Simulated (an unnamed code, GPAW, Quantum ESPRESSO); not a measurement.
# The valence band of TaC as photoemission sees it, part 2 of 7

Aim: the valence spectrum of TaC from He I to hard X-rays, and which orbitals make each feature.

unnamed code, Quantum ESPRESSO 7.5 and GPAW 26.7.0; DFT, PBE, plane-wave PAW, default files, scalar-relativistic (the session's first sound run).

So far: Starting point; The base run.

The database entry behind the starting cell differs from later determinations by our own check (0.1 to 0.3 % short, probably kX units), so it need not match the best structure at ambient conditions.

## (2) The base run (continued)

Share of each shell in the spectrum's area (%), by photon energy:

| shell | 21.2 eV | 100 eV | 1486.7 eV | 5950 eV | 8047.8 eV |
| --- | --- | --- | --- | --- | --- |
| Ta 6s | 0.0 | 0.6 | 2.0 | 5.4 | 7.3 |
| Ta 5d | 67.1 | 29.7 | 89.9 | 90.2 | 88.3 |
| C 2s | 0.5 | 30.1 | 6.9 | 3.4 | 3.2 |
| C 2p | 32.2 | 39.4 | 0.8 | 0.1 | 0.1 |

Cross sections used, in Mb an electron:

| shell | 21.2 eV | 100 eV | 1486.7 eV | 5950 eV | 8047.8 eV |
| --- | --- | --- | --- | --- | --- |
| Ta 6s | 0.025 | 0.0085 | 2.3e-4 | 2.0e-5 | 1.1e-5 |
| Ta 5d | 5.2 | 0.059 | 0.0012 | 4.0e-5 | 1.6e-5 |
| C 2s | 0.58 | 0.18 | 3.1e-4 | 5.1e-6 | 2.0e-6 |
| C 2p | 2.7 | 0.079 | 9.8e-6 | 4.0e-8 | 1.2e-8 |

At this lattice the functional leaves a pressure of 6.8 GPa, which widens the bands against the functional's own equilibrium. At the Fermi level the DOS is 0.62 states/eV a cell, and on the broadened curves Ta 5d holds 70 % of the total there.

## (3) With spin–orbit coupling

This step: DFT, PBE, plane-wave PAW, default files, with spin-orbit coupling (unnamed code).

Spin–orbit coupling splits and shifts levels of heavy atoms, so the bands are solved again with spinors.

input.yaml reads:

```yaml
crystal:
  lattice:
    - [0.0, 2.223, 2.223]
    - [2.223, 0.0, 2.223]
    - [2.223, 2.223, 0.0]
  atoms:
    - { symbol: Ta, position: [0.0, 0.0, 0.0] }
    - { symbol: C, position: [0.5, 0.5, 0.5] }
kpoints:
  mp_grid: { grid: [14, 14, 14] }
  band_path:
    path:
      - [[0.0, 0.0, 0.0], [0.5, 0.0, 0.5], [0.625, 0.25, 0.625]]
      - [[0.375, 0.375, 0.75], [0.0, 0.0, 0.0], [0.5, 0.5, 0.5], [0.5, 0.25, 0.75], [0.5, 0.0, 0.5]]
    npoints: 15
scf:
  occupations: { method: fermi_dirac, width: 0.05 }
  n_extra_bands: 16
hamiltonian:
  xc: pbe
  pseudopotentials: { kind: paw_fr }
output:
  forces: true
  stress: true
  dos:
    projected: true
    de: 0.05
    e_range: [-36, 12]
    nscf_kmesh: { grid: [26, 26, 26] }
    method: { smearing: { sigma: 0.08, scheme: gaussian } }
  fatbands: true
magnetization:
  noncollinear: true
  spin_orbit: true
```

On the command line:

```bash
$ dft run input.yaml --threads 2 --pin off --max-ram 6144MiB --backend cpu --events-out ev --progress --plain --runs-dir out
```

Numbers of over 12 decimals in the logs are rounded to 6 here.

The log of the run:

```text
[...]
non-collinear run that drives no moment, with spin-orbit: no starting moment large enough to seed its density (crystal.atoms[].spin), no starting occupations that ask for one, no magnetisation constraint and no magnetic field, so the semilocal B_xc is pinned to zero
Crystal: 2 atoms, lattice volume = 21.971 Å³
Basis set: ecut = 420 eV, 411 PW (Γ), exchange–correlation on 48×48×48 points (8 copies of the dense FFT grid, shifted against one another)
Bands: 33, of which v1, the nominal top of the filled ones, is band 17 counted from 1 (16 counted from 0)
Symmetry: 48 space group operations + 48 with time reversal
[...]
k-points: 104 of 2744
Projection manifold: j_resolved (fully-relativistic pseudo-atomic orbitals)
[...]
SCF iter   1: F=—  HF=-10207.834371 eV  |F-HF|=—  |Δ(HF+E_count)|=         —  Δρ=1.13e-1  dr2=3.81e0  dr2_m=0.00e0 (ungated)  ethr=3.10e-3  |M|=0.00e0 ∫|m|=0.00e0 μB  |m|>n=0.0e0 m-floor=0.0e0 τ_xc=0.0e0  β_m=0.30  ⟨swp⟩=5.5  Hψ=16182  notcnv=0  defer=292
[...]
SCF iter   7: F=-10206.921465 eV  HF=-10206.921465 eV  |F-HF|=1.39e-9  |Δ(HF+E_count)|=   6.59e-8  Δρ=2.37e-6  dr2=1.55e-9  dr2_m=0.00e0 (ungated)  ethr=4.47e-10  |M|=0.00e0 ∫|m|=0.00e0 μB  |m|>n=0.0e0 m-floor=0.0e0 τ_xc=0.0e0  ⟨swp⟩=2.0  Hψ=9312  notcnv=0
SCF 1 converged in 7 iterations: F = -10206.921465 eV  dr2 = 1.55e-9
[...]
NSCF: frozen V_eff on 92 k-points
[...]
SCF converged after 7 iterations
Magnetization: |M| = 0.0000 μB,  M = (+0.0000, +0.0000, +0.0000) μB
Absolute magnetization: 0.0000 μB (∫|m|)
  site 0: m = (+0.0000, +0.0000, +0.0000) μB, |m| = 0.0000 μB  (R = 0.92 Å)
  site 1: m = (+0.0000, +0.0000, +0.0000) μB, |m| = 0.0000 μB  (R = 0.92 Å)
Free energy (F): -10206.921465 eV
[...]
Internal energy: -10206.914474 eV  (E = F + TS)
E sigma→0 (E₀):  -10206.917969 eV
Entropy (-TS):   -0.006991 eV (-3.495 meV/atom)
Fermi energy:    20.231699 eV
[...]
--- Stress (GPa, compression-positive) ---
        6.344867      -0.000000      -0.000000
       -0.000000       6.344867       0.000000
       -0.000000       0.000000       6.344867
  P = ⅓ Tr σ = 6.3449 GPa (63.449 kbar)
--- Band table (eV; the first three rows and the last of 104) ---
  k-point 0: bands = [... 13 lower, 18.6827, 19.0561, 19.0561, 19.4889, 19.4889, 19.7226, 19.7226, 19.7226, ... 12 higher]
  k-point 1: bands = [... 13 lower, 18.3231, 18.5405, 18.5405, 19.2489, 19.2489, 19.3803, 19.3803, 20.1269, ... 12 higher]
  k-point 2: bands = [... 13 lower, 17.3405, 17.4665, 17.4665, 19.5816, 19.5816, 19.6358, 19.6358, 20.5898, ... 12 higher]
  k-point 103: bands = [... 13 lower, 14.9964, 15.4322, 15.4322, 21.1012, 21.1012, 22.4213, 22.4213, 24.3117, ... 12 higher]
```

The job ended after 45 s (2 threads of Arm Neoverse V2, shared host; peak memory 0.54 GiB).

Numbers from this step:

* free energy: -10206.9215 eV
* energy at zero smearing: -10206.9180 eV
* smearing term TS: 0.006991 eV
* pressure: 6.345 GPa
* share of occupied states in no projected shell: 0.0044 of the occupied states in the window
* DOS at the Fermi level: 0.7054 states/eV/cell

Electronic bands along the path, in eV, zero at the Fermi level; # counts the bands kept:

| point | #9 | #10 | #11 | #12 | #13 | #14 | #15 | #16 |
| --- | --- | --- | --- | --- | --- | --- | --- | --- |
| Γ | -0.69 | -0.69 | -0.45 | -0.45 | -0.45 | -0.45 | 0.72 | 0.72 |
| 0.47 of the way | -2.30 | -2.30 | 1.47 | 1.47 | 2.81 | 2.81 | 3.09 | 3.09 |
| X | -1.56 | -1.56 | 2.63 | 2.63 | 3.92 | 3.92 | 4.40 | 4.40 |
| 0.53 of the way | -1.58 | -1.58 | 3.73 | 3.73 | 3.89 | 3.89 | 4.41 | 4.41 |
| U | -0.62 | -0.62 | 3.15 | 3.15 | 4.03 | 4.03 | 6.35 | 6.35 |
| jump to K | -0.62 | -0.62 | 3.15 | 3.15 | 4.03 | 4.03 | 6.35 | 6.35 |
| 0.47 of the way | 0.29 | 0.29 | 2.25 | 2.25 | 2.69 | 2.69 | 4.08 | 4.08 |
| Γ | -0.69 | -0.69 | -0.45 | -0.45 | -0.45 | -0.45 | 0.72 | 0.72 |
| 0.47 of the way | 0.20 | 0.20 | 0.26 | 0.26 | 0.96 | 0.96 | 5.40 | 5.40 |
| L | 2.71 | 2.71 | 2.74 | 2.74 | 3.81 | 3.81 | 5.27 | 5.27 |
| 0.47 of the way | 1.66 | 1.66 | 2.01 | 2.01 | 3.65 | 3.65 | 7.37 | 7.37 |
| W | 1.59 | 1.59 | 1.61 | 1.61 | 4.14 | 4.14 | 5.06 | 5.06 |
| 0.47 of the way | -0.52 | -0.52 | 3.39 | 3.39 | 4.05 | 4.05 | 4.45 | 4.45 |
| X | -1.56 | -1.56 | 2.63 | 2.63 | 3.92 | 3.92 | 4.40 | 4.40 |

Of the projections kept (Ta s, Ta d, C s, C p, not projected), the largest for each band there; the rest of the weight can lie on other orbitals:

| point | #9 | #10 | #11 | #12 | #13 | #14 | #15 | #16 |
| --- | --- | --- | --- | --- | --- | --- | --- | --- |
| Γ | C p 0.98 | C p 0.98 | C p 0.97 | C p 0.97 | C p 0.97 | C p 0.97 | Ta d 0.99 | Ta d 0.99 |
| X | C p 0.95 | C p 0.95 | Ta d 1.00 | Ta d 1.00 | Ta d 0.99 | Ta d 0.99 | Ta d 1.00 | Ta d 1.00 |
| U | Ta d 0.53 | Ta d 0.53 | Ta d 0.98 | Ta d 0.98 | Ta d 0.74 | Ta d 0.74 | Ta d 0.59 | Ta d 0.59 |
| K | Ta d 0.53 | Ta d 0.53 | Ta d 0.98 | Ta d 0.98 | Ta d 0.74 | Ta d 0.74 | Ta d 0.59 | Ta d 0.59 |
| Γ | C p 0.98 | C p 0.98 | C p 0.97 | C p 0.97 | C p 0.97 | C p 0.97 | Ta d 0.99 | Ta d 0.99 |
| L | Ta d 0.95 | Ta d 0.95 | Ta d 0.94 | Ta d 0.94 | Ta d 0.60 | Ta d 0.60 | not projected 0.99 | not projected 0.99 |

This run's widths, added to any smearing of the DOS itself: Gaussian 0.6 eV, Lorentzian 0.05 eV. The intensity by binding energy, zero at the Fermi level; values in % of the maximum within 13 eV:

| binding energy (eV) | 21.2 eV | 40.8 eV | 1486.7 eV | 5950 eV |
| --- | --- | --- | --- | --- |
| -1 | 0.177 | 0.182 | 0.222 | 0.223 |
| 0 | 10.8 | 11.0 | 15.4 | 15.4 |
| 1 | 18.9 | 19.2 | 24.1 | 24.0 |
| 2 | 10.8 | 10.7 | 9.56 | 9.55 |
| 3 | 17.1 | 17.0 | 15.4 | 15.4 |
| 4 | 39.2 | 39.3 | 40.7 | 40.6 |
| 5 | 98.6 | 98.6 | 97.3 | 97.3 |
| 6 | 24.0 | 24.0 | 21.2 | 22.6 |
| 7 | 23.1 | 23.4 | 22.7 | 24.7 |
| 8 | 8.32 | 8.52 | 8.81 | 9.71 |
| 9 | 0.659 | 0.716 | 0.763 | 0.837 |
| 10 | 0.185 | 0.404 | 0.460 | 0.388 |
| 11 | 2.97 | 11.6 | 14.5 | 11.9 |
| 12 | - | 28.8 | 39.9 | 36.6 |
| 13 | - | 7.22 | 10.3 | 11.9 |
| 14 | - | 1.60 | 2.62 | 4.18 |
| 15 | - | 0.209 | 0.364 | 0.591 |
| 16 | - | 0.0454 | 0.0581 | 0.0622 |
| 17 | - | 0.0310 | 0.0381 | 0.0394 |
| 18 | - | 0.0233 | 0.0280 | 0.0286 |
| 19 | - | 0.0184 | 0.0218 | 0.0221 |
| 20 | - | 0.0151 | 0.0176 | 0.0178 |
| 21 | - | 0.0126 | 0.0146 | 0.0148 |
| 22 | - | 0.0108 | 0.0124 | 0.0125 |
| 23 | - | 0.00933 | 0.0107 | 0.0107 |
| 24 | - | 0.00818 | 0.00930 | 0.00935 |

Maxima picked by a test of local sharpness, so broad peaks and shoulders can be missing; peaks within 0.45 eV of a curve's cut are left out. Valence peaks, by row:

| photon energy (eV) | binding energy (eV) | height (% of the maximum within 13 eV) | main shell | its share (%) |
| --- | --- | --- | --- | --- |
| 21.2 | 6.45 | 25.99 | C 2p | 55.1 |
| 21.2 | 4.95 | 100 | Ta 5d | 51.08 |
| 21.2 | 0.6 | 19.89 | Ta 5d | 70.7 |
| 40.8 | 11.75 | 30.62 | C 2s | 53.46 |
| 40.8 | 6.45 | 26.14 | C 2p | 51.88 |
| 40.8 | 4.95 | 100 | Ta 5d | 53.23 |
| 40.8 | 0.6 | 20.33 | Ta 5d | 72.1 |
| 1487 | 11.8 | 41.81 | Ta 5d | 59.54 |
| 1487 | 6.6 | 23.97 | Ta 5d | 90.84 |
| 1487 | 4.9 | 100 | Ta 5d | 97.95 |
| 1487 | 0.5 | 27.41 | Ta 5d | 98.28 |
| 5950 | 11.85 | 37.52 | Ta 5d | 66.11 |
| 5950 | 6.6 | 26 | Ta 5d | 83.38 |
| 5950 | 4.9 | 100 | Ta 5d | 97.51 |
| 5950 | 0.5 | 27.42 | Ta 5d | 97.8 |

Spectra as before, but with a recipe of its own (widths, and in some runs the light), which changes peak heights and what is resolved: Gaussian 0.6 eV, Lorentzian 0.05 eV plus 0 times the binding energy, linear light, analyser at 0°, Fermi edge at 300 K; some photon energies differ too.

Side by side:

| quantity | this run | base run | difference |
| --- | --- | --- | --- |
| DOS at the Fermi level (states/eV/cell) | 0.7054 | 0.6194 | 0.0860 |

## (4) With LDA

This step: DFT, LDA, plane-wave PAW, default files, scalar-relativistic (unnamed code).

The run is repeated with LDA on the same cell, to see how much the levels hang on the functional.

input.yaml, the sections that differ from step 3:

```yaml
scf:
  occupations: { method: fermi_dirac, width: 0.05 }
  n_extra_bands: 8
hamiltonian:
  xc: lda
  pseudopotentials: { kind: paw }
output:
  forces: true
  stress: true
  dos:
    projected: true
    de: 0.05
    e_range: [-36, 12]
    nscf_kmesh: { grid: [26, 26, 26] }
  fatbands: true
# crystal, kpoints: as in step 3
# magnetization: removed
```

The log of the run:

```text
[...]
Crystal: 2 atoms, lattice volume = 21.971 Å³
Basis set: ecut = 420 eV, 411 PW (Γ)
Bands: 17, of which v1, the nominal top of the filled ones, is band 9 counted from 1 (8 counted from 0)
Symmetry: 48 space group operations
[...]
k-points: 104 of 2744
[...]
SCF iter   1: F=—  HF=-9926.964170 eV  |F-HF|=—  |Δ(HF+E_count)|=         —  Δρ=8.35e-3  dr2=1.87e-2  ethr=1.77e-3  ⟨swp⟩=6.0  Hψ=9100  notcnv=0  defer=12
[...]
SCF iter   6: F=-9926.959712 eV  HF=-9926.959712 eV  |F-HF|=2.00e-11  |Δ(HF+E_count)|=   2.27e-8  Δρ=2.12e-6  dr2=4.39e-10  ethr=5.88e-10  ⟨swp⟩=7.8  Hψ=7627  notcnv=0
SCF 1 converged in 6 iterations: F = -9926.959712 eV  dr2 = 4.39e-10
[...]
SCF converged after 6 iterations
Free energy (F): -9926.959712 eV
[...]
Internal energy: -9926.953000 eV  (E = F + TS)
E sigma→0 (E₀):  -9926.956356 eV
Entropy (-TS):   -0.006712 eV (-3.356 meV/atom)
Fermi energy:    19.850407 eV
[...]
--- Stress (GPa, compression-positive) ---
       -7.442242       0.000000      -0.000000
        0.000000      -7.442242       0.000000
       -0.000000       0.000000      -7.442242
  P = ⅓ Tr σ = -7.4422 GPa (-74.422 kbar)
--- Band table (eV; the first three rows and the last of 104) ---
  k-point 0: bands = [... 5 lower, 18.4213, 18.4213, 18.4213, 19.3352, 19.3352, 19.3352, 20.4357, 20.4357, ... 4 higher]
  k-point 1: bands = [... 5 lower, 17.7083, 18.0848, 18.0848, 18.9254, 18.9254, 19.7527, 21.4677, 21.4677, ... 4 higher]
  k-point 2: bands = [... 5 lower, 16.5132, 17.0628, 17.0628, 19.2068, 19.2068, 20.2093, 23.0476, 23.0476, ... 4 higher]
  k-point 103: bands = [... 5 lower, 14.6413, 14.8182, 14.8794, 20.7378, 22.0468, 23.8977, 24.7005, 26.3324, ... 4 higher]
```

It took 4.4 s on 2 threads; peak memory 0.34 GiB; 8.5 s of CPU time.

Numbers from this step:

* free energy: -9926.9597 eV
* energy at zero smearing: -9926.9564 eV
* smearing term TS: 0.006712 eV
* Fermi energy: 19.85 eV
* pressure: -7.442 GPa
* share of occupied states in no projected shell: 0.0035 of the occupied states in the window
* DOS at the Fermi level: 0.6261 states/eV/cell

The electronic bands at the labelled points (eV, zero at the Fermi level; # counts the bands kept):

| point | #2 | #3 | #4 | #5 | #6 | #7 | #8 | #9 |
| --- | --- | --- | --- | --- | --- | --- | --- | --- |
| Γ | -1.37 | -1.37 | -1.37 | -0.46 | -0.46 | -0.46 | 0.64 | 0.64 |
| 0.47 of the way | -5.77 | -3.11 | -2.42 | -2.42 | 1.43 | 2.92 | 2.92 | 5.51 |
| X | -4.59 | -4.54 | -1.72 | -1.72 | 2.61 | 4.09 | 4.09 | 6.90 |
| 0.53 of the way | -4.91 | -4.65 | -2.64 | -1.57 | 3.81 | 4.01 | 4.09 | 6.87 |
| U | -5.89 | -4.84 | -3.83 | -0.62 | 3.14 | 3.99 | 6.32 | 6.41 |
| jump to K | -5.89 | -4.84 | -3.83 | -0.62 | 3.14 | 3.99 | 6.32 | 6.41 |
| 0.47 of the way | -6.31 | -4.82 | -4.46 | 0.26 | 2.31 | 2.59 | 4.07 | 8.79 |
| Γ | -1.37 | -1.37 | -1.37 | -0.46 | -0.46 | -0.46 | 0.64 | 0.64 |
| 0.47 of the way | -4.91 | -3.92 | -3.92 | 0.22 | 0.22 | 0.93 | 5.39 | 5.39 |
| L | -8.74 | -5.51 | -5.51 | 2.70 | 2.70 | 3.69 | 5.48 | 9.98 |
| 0.47 of the way | -7.61 | -5.10 | -4.92 | 1.67 | 1.98 | 3.57 | 7.47 | 8.11 |
| W | -5.30 | -4.96 | -4.96 | 1.61 | 1.61 | 4.10 | 4.98 | 6.49 |
| 0.47 of the way | -4.88 | -4.74 | -3.94 | -0.49 | 3.42 | 4.10 | 4.25 | 6.82 |
| X | -4.59 | -4.54 | -1.72 | -1.72 | 2.61 | 4.09 | 4.09 | 6.90 |

Of the projections kept (Ta s, Ta d, C s, C p, not projected), the largest for each band there; the rest of the weight can lie on other orbitals:

| point | #2 | #3 | #4 | #5 | #6 | #7 | #8 | #9 |
| --- | --- | --- | --- | --- | --- | --- | --- | --- |
| Γ | Ta d 0.99 | Ta d 0.99 | Ta d 0.99 | C p 0.98 | C p 0.98 | C p 0.98 | Ta d 0.99 | Ta d 0.99 |
| X | Ta d 1.00 | C p 0.90 | C p 0.95 | C p 0.95 | Ta d 1.00 | Ta d 1.00 | Ta d 1.00 | Ta s 0.82 |
| U | Ta d 0.47 | C p 0.66 | C p 0.61 | Ta d 0.53 | Ta d 0.99 | Ta d 0.72 | Ta d 0.60 | Ta d 0.39 |
| K | Ta d 0.47 | C p 0.66 | C p 0.61 | Ta d 0.53 | Ta d 0.99 | Ta d 0.72 | Ta d 0.60 | Ta d 0.39 |
| Γ | Ta d 0.99 | Ta d 0.99 | Ta d 0.99 | C p 0.98 | C p 0.98 | C p 0.98 | Ta d 0.99 | Ta d 0.99 |
| L | C p 0.43 | Ta d 0.54 | Ta d 0.54 | Ta d 0.96 | Ta d 0.96 | Ta d 0.58 | not projected 0.99 | C p 0.50 |

The electronic bands as a text plot (rows in eV, shown from -8.0 to 8.0 only):

```
    7.7 |          *      *                   *      **
    7.0 |        ** *****        *           * *       **    ****
    6.3 |       *        **                     *  **   *****
    5.7 |     **         * **     *         *    **
    5.0 |                    **                          ****
    4.3 |    *   *********     **  *       *             ********
    3.7 |   *  **      ** ***             *      ********    ***
    3.0 |  *  *       *  **  *** ** *           * *         *  *
    2.3 | *      *****     * * **  * *   *     *******     *    *
    1.7 |    ****           **   *  **  *    **      ******
    1.0 |*****             *  *   **  **   ***             *
    0.3 |**               *    **  ***   ** *               *
   -0.3 |*                       *  ***** **                 *
   -1.0 |*               *        ********                    *
   -1.7 |***       ******            ****                      **
   -2.3 | *********    *            **  **                     *
   -3.0 |  *  *         *          **     *                   *
   -3.7 |   *  ***       *       ***      ***                *
   -4.3 |    *    ******  **    ***        * *          *     ***
   -5.0 |          *   ***********          * **    ************
   -5.7 |     *   *      *                      ****     *
   -6.3 |      ***        *     *            **         *
   -7.0 |                  *****                      **
   -7.7 |                                      *     *
         Γ           X  U|K            Γ         L        W     X
```

This run's widths, added to any smearing of the DOS itself: Gaussian 0.6 eV, Lorentzian 0.05 eV plus 0.05 an eV of depth. Table of intensity by binding energy, zero at the Fermi level; values in % of the maximum within 13 eV:

| binding energy (eV) | 21.2 eV | 60 eV | 150 eV | 1486.7 eV | 5950 eV |
| --- | --- | --- | --- | --- | --- |
| -1 | 0.539 | 0.585 | 0.619 | 0.636 | 0.638 |
| 0 | 13.1 | 13.1 | 9.77 | 18.0 | 18.0 |
| 1 | 21.4 | 21.3 | 17.1 | 26.3 | 26.3 |
| 2 | 13.2 | 13.3 | 12.4 | 11.9 | 11.9 |
| 3 | 20.4 | 20.5 | 18.9 | 19.1 | 19.1 |
| 4 | 46.5 | 46.4 | 40.5 | 47.9 | 47.8 |
| 5 | 94.0 | 94.2 | 85.4 | 93.0 | 93.1 |
| 6 | 28.1 | 29.0 | 30.7 | 26.3 | 27.7 |
| 7 | 22.4 | 23.5 | 26.3 | 22.4 | 24.1 |
| 8 | 8.94 | 9.89 | 12.2 | 9.75 | 10.5 |
| 9 | 2.02 | 3.19 | 6.13 | 3.07 | 3.11 |
| 10 | 1.62 | 5.56 | 17.0 | 4.90 | 4.34 |
| 11 | 4.29 | 24.8 | 78.0 | 23.0 | 20.2 |
| 12 | - | 28.8 | 86.0 | 29.0 | 27.5 |
| 13 | - | 9.94 | 32.4 | 9.79 | 10.9 |
| 14 | - | 3.47 | 12.3 | 3.44 | 4.46 |
| 15 | - | 1.24 | 4.02 | 1.23 | 1.48 |
| 16 | - | 0.620 | 1.81 | 0.611 | 0.660 |
| 17 | - | 0.403 | 1.12 | 0.395 | 0.413 |
| 18 | - | 0.289 | 0.771 | 0.283 | 0.292 |
| 19 | - | 0.220 | 0.570 | 0.216 | 0.221 |
| 20 | - | 0.175 | 0.440 | 0.171 | 0.174 |
| 21 | - | 0.143 | 0.352 | 0.140 | 0.141 |
| 22 | - | 0.119 | 0.288 | 0.116 | 0.118 |
| 23 | - | 0.101 | 0.240 | 0.0987 | 0.0997 |
| 24 | - | 0.0870 | 0.204 | 0.0850 | 0.0857 |

Maxima picked by a test of local sharpness, so broad peaks and shoulders can be missing; peaks within 0.45 eV of a curve's cut are left out. Valence peaks, by row:

| photon energy (eV) | binding energy (eV) | height (% of the maximum within 13 eV) | main shell | its share (%) |
| --- | --- | --- | --- | --- |
| 21.2 | 4.85 | 100 | Ta 5d | 54.8 |
| 21.2 | 0.55 | 22.83 | Ta 5d | 72.92 |
| 60 | 11.55 | 33.04 | C 2s | 65.52 |
| 60 | 4.85 | 100 | Ta 5d | 52.77 |
| 60 | 0.55 | 22.75 | Ta 5d | 70.49 |
| 150 | 11.55 | 100 | C 2s | 93.54 |
| 150 | 4.85 | 89.43 | C 2p | 66.15 |
| 150 | 0.65 | 17.39 | C 2p | 47.36 |
| 1487 | 11.6 | 32.47 | Ta 5d | 60.33 |
| 1487 | 4.8 | 100 | Ta 5d | 97.86 |
| 1487 | 0.5 | 30.3 | Ta 5d | 98.23 |
| 5950 | 11.65 | 29.72 | Ta 5d | 65.67 |
| 5950 | 4.8 | 100 | Ta 5d | 97.5 |
| 5950 | 0.5 | 30.31 | Ta 5d | 97.83 |

Spectra as before, but with a recipe of its own (widths, and in some runs the light), which changes peak heights and what is resolved: Gaussian 0.6 eV, Lorentzian 0.05 eV plus 0.05 times the binding energy, linear light, analyser at 30°, Fermi edge at 300 K; some photon energies differ too.

Side by side:

| quantity | this run | base run | difference |
| --- | --- | --- | --- |
| DOS at the Fermi level (states/eV/cell) | 0.6261 | 0.6194 | 0.00670 |

(Part 2 of 7 ends here.)

[Logs are printed without paths, hosts, clocks, repeated set-up lines and the standing remarks that a program may print on its own settings, such as how far it seeks lower states.]

[Hosts, paths, dates, database ids (printed as entryN), source tags and the programs' standing remarks are cut or masked in the printed files.]

[Maps of the electrostatic potential energy from the unnamed code leave out the sawtooth potential of an applied field or a dipole correction, so their vacuum need not be flat; work functions include it.]

[Peak lists hold at most the 14 tallest peaks of each spectrum; further lines can be left out.]
